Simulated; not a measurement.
# Predicting a coupling of MnC4N6 from a short series in U

How does one exchange coupling of MnC4N6 follow the Hubbard U? One row of the series is withheld as a test of the fit.

Method: PBEsol with U = 4 eV on Mn d; plane-wave spin-polarised DFT, collinear, default PAW files, exchange couplings from one run's states.

In doubt: couplings from runs with rigid moments are approximate, which bears on exchange couplings and what follows from them; warnings of the run leave room for a lower electronic state (in some of the runs), so energies may not be the lowest and differences between runs may mislead.

### Step 1. Starting point

The structure is orthorhombic, space group Pnnm (No. 58). The conventional cell has a = 6.262 Å, b = 7.443 Å, c = 7.521 Å, α = 90.00°, β = 90.00°, γ = 90.00°. Nearest to Mn lie 6 N at 2.16 to 2.39 Å. Nearest to C lie 2 N at 1.18 to 1.31 Å. N has 1 C at 1.18 Å and 1 Mn at 2.16 Å nearest. Nearest to N lie 2 C at 1.31 Å and 1 Mn at 2.39 Å. Farther neighbours and most contacts between anions are not listed.

Structure file:

```
Mn C N
1.0
     6.26153    0.00000    0.00000
     0.00000    7.44341    0.00000
     0.00000    0.00000    7.52123
Mn C N
2 8 12
Direct
  0.00000 0.00000 0.00000
  0.50000 0.50000 0.50000
  0.73877 0.14633 0.34901
  0.73877 0.14633 0.65099
  0.23877 0.35367 0.84901
  0.26123 0.85367 0.34901
  0.76123 0.64633 0.15099
  0.26123 0.85367 0.65099
  0.23877 0.35367 0.15099
  0.76123 0.64633 0.84901
  0.21057 0.90567 0.20753
  0.71057 0.59433 0.70753
  0.17306 0.28640 0.00000
  0.21057 0.90567 0.79247
  0.28943 0.40567 0.29247
  0.32694 0.78639 0.50000
  0.28943 0.40567 0.70753
  0.78943 0.09433 0.79247
  0.82694 0.71361 0.00000
  0.78943 0.09433 0.20753
  0.67306 0.21360 0.50000
  0.71057 0.59433 0.29247
```

### Step 2. The reference run

Input file input.yaml:

```yaml
crystal:
  lattice:
    - [6.261533, 0.0, 0.0]
    - [0.0, 7.443409, 0.0]
    - [0.0, 0.0, 7.521227]
  atoms:
    - { symbol: Mn, position: [0.0, 0.0, 0.0], spin: 4.2 }
    - { symbol: Mn, position: [0.5, 0.5, 0.5], spin: -4.2 }
    - { symbol: C, position: [0.738769, 0.146335, 0.34901] }
    - { symbol: C, position: [0.738769, 0.146335, 0.65099] }
    - { symbol: C, position: [0.238769, 0.353665, 0.84901] }
    - { symbol: C, position: [0.261231, 0.853665, 0.34901] }
    - { symbol: C, position: [0.761231, 0.646335, 0.15099] }
    - { symbol: C, position: [0.261231, 0.853665, 0.65099] }
    - { symbol: C, position: [0.238769, 0.353665, 0.15099] }
    - { symbol: C, position: [0.761231, 0.646335, 0.84901] }
    - { symbol: "N", position: [0.210565, 0.905674, 0.20753] }
    - { symbol: "N", position: [0.710565, 0.594326, 0.70753] }
    - { symbol: "N", position: [0.173064, 0.286395, 0.0] }
    - { symbol: "N", position: [0.210565, 0.905674, 0.79247] }
    - { symbol: "N", position: [0.289435, 0.405674, 0.29247] }
    - { symbol: "N", position: [0.326936, 0.786395, 0.5] }
    - { symbol: "N", position: [0.289435, 0.405674, 0.70753] }
    - { symbol: "N", position: [0.789435, 0.094326, 0.79247] }
    - { symbol: "N", position: [0.826936, 0.713605, 0.0] }
    - { symbol: "N", position: [0.789435, 0.094326, 0.20753] }
    - { symbol: "N", position: [0.673064, 0.213605, 0.5] }
    - { symbol: "N", position: [0.710565, 0.594326, 0.29247] }
magnetization:
  spin_polarized: true
kpoints:
  mp_grid: { grid: [6, 4, 4] }
  band_path:
    path:
      - [0.0, 0.0, 0.0]
      - [0.0, 0.0, -0.5]
      - [0.0, 0.5, -0.5]
      - [0.0, 0.5, 0.0]
      - [0.0, 0.0, 0.0]
      - [-0.5, 0.5, 0.0]
      - [-0.5, 0.5, -0.5]
    npoints: 11
hamiltonian:
  xc: pbesol
  hubbard:
    sites: [{ species: Mn, l: d, u_eff: 4.0, starting_ns: occupation_matrices }]
    projectors: ortho-atomic
scf:
  occupations: { method: fermi_dirac, width: 0.1 }
  lower_state_search: "off"
output:
  write_bands: true
  eigenstates:
    nscf_kmesh: { grid: [6, 4, 4] }
    top_band: c91
    exchange_couplings: { magnetic: [{ species: Mn }], moments: rigid }
checkpoint:
  read: ground.run
```

Started as:

```
dft run input.yaml --threads 16 --pin off --max-ram 30720MiB --backend cpu --events-out ev --progress --plain --runs-dir out
```

Numbers of over 12 decimals in the logs are rounded to 6 here.

Log:

```text
[...]
k-point 0 ↑: bands = [... 57 lower, 0.4483, 0.4610, 0.5576, 0.8882, 5.1142, 5.1621, 5.4878, 5.7884, ... 23 higher]
  k-point 1 ↑: bands = [... 57 lower, 0.4522, 0.4556, 0.5361, 0.9524, 5.0658, 5.2980, 5.4112, 5.6147, ... 23 higher]
  k-point 2 ↑: bands = [... 57 lower, 0.3832, 0.4342, 0.6051, 1.0465, 4.9975, 5.2229, 5.6000, 5.7262, ... 23 higher]
  k-point 41 ↓: bands = [... 57 lower, 0.3312, 0.4574, 0.6255, 1.0073, 5.0960, 5.3857, 5.4003, 5.6731, ... 23 higher]
Occupation matrices written to <dir>
[key lines of the parts left out:]
SCF converged after 11 iterations
Magnetization: 0.0000 μB (61.0000 up, 61.0000 down)
Free energy (F): -14244.746354 eV
Fermi energy:    3.011384 eV
```

It took 68 s on 16 threads of Arm Neoverse V2, shared host; peak memory 5.6 GiB; 17 min of CPU time.

The state is antiferromagnetic, the couplings are taken by the formula for rigid moments, and E = −Σ J_ij e_i·e_j over ordered pairs of unit vectors. The series follows the Mn–Mn pairs at 6.15 Å that are the strongest in this run. The other runs read the same saved state with another U_eff and converge it again.

### Step 3. The series

| U (eV) | J (meV) | mean-field temperature (K) | largest moment (μB) | cheapest rotation on the mesh | gap |
| --- | --- | --- | --- | --- | --- |
| 0 | -1.407 | 67.7 | 4.06 | not negative | open |
| 2.4 | ? | ? | ? | ? | ? |
| 4 | -0.4914 | 24.2 | 4.19 | not negative | open |
| 5.6 | -0.3501 | 17.3 | 4.22 | not negative | open |

The cheapest rotation is the lowest energy of a small turn of the moments; a negative one marks a state that is not the lowest by its couplings. Wanted: J at U = 2.4 eV.

### Step 4. The fit

As a first guess: antiferromagnetic exchange by virtual hops, direct or through an anion, goes as t²/(U + Δ) in its simplest form, with a hopping t and an offset Δ that U does not change. Then 1/|J| is a straight line in U: 1/|J| = a + b U.

| x = U | y = 1/\|J\| | x − x̄ | y − ȳ | fit |
| --- | --- | --- | --- | --- |
| 0 | 0.7107 | -3.20 | -1.16 | 0.6733 |
| 4 | 2.035 | 0.800 | 0.168 | 2.166 |
| 5.6 | 2.856 | 2.4 | 0.989 | 2.763 |

With x̄ = 3.200 and ȳ = 1.867, least squares gives b = Σ(x − x̄)(y − ȳ)/Σ(x − x̄)² = 0.3731 and a = ȳ − b x̄ = 0.6733. At x = 2.4 the line gives y = 1.569, so J = -0.637 meV.

### Step 5. Outcome

```
J predicted by the fit                     : -0.637 meV
J of the withheld run                      : -0.715 meV
mean-field temperature of the withheld run : 35.0 K
largest moment of the withheld run         : 4.15 μB
its cheapest rotation and gap              : not negative, open
```

The fit predicts -0.637 meV, and the withheld run gave -0.715 meV: a miss of 11 %. The line holds the rows used within 7 % of J. No offset Δ is read from this fit.

Caveats: Leaving out the upper third of the empty bands moves the rigid couplings by up to 5.9 % in these runs, a measure of how firm the rows are. Couplings at rigid moments can miss size and sign. Temperatures are mean-field values for classical spins, which lie above the model's own transition. Against total energies, these couplings put the other orders at 7.9 meV («ferro ++», self-consistent 6.7) a magnetic atom above «antiferro +−» (free energies at a smearing of 0.1 eV; pairs out to 10.6 Å, the last 1 Å of which moves the sums by up to 1.0e-4 meV; q in fractions of the reciprocal vectors of the smallest cell). The cell is a computed entry of a database, at its computed volume; whether it is the phase that this substance takes at low temperature was not checked, so the results belong to this structure alone. Left out of this account: 1 Monte Carlo run that failed a check (kept pairs that miss the full mean field or do not join the spins in all directions, a cold end out of equilibrium, or a doubtful anisotropy). The program's own search for lower states was off in the run that this rests on.

[Logs and program files are shortened in this print: banners, set-up blocks, solver, clock and traceback lines can be left out without a mark of their own.]

[Logs are printed without paths, hosts, clocks, repeated set-up lines and the standing remarks that a program may print on its own settings, such as how far it seeks lower states.]

[Hosts, paths, dates, database ids (printed as entryN), source tags and the programs' standing remarks are cut or masked in the printed files.]

[Where a cell is said to come from a database of computed structures, the database is the Materials Project.]
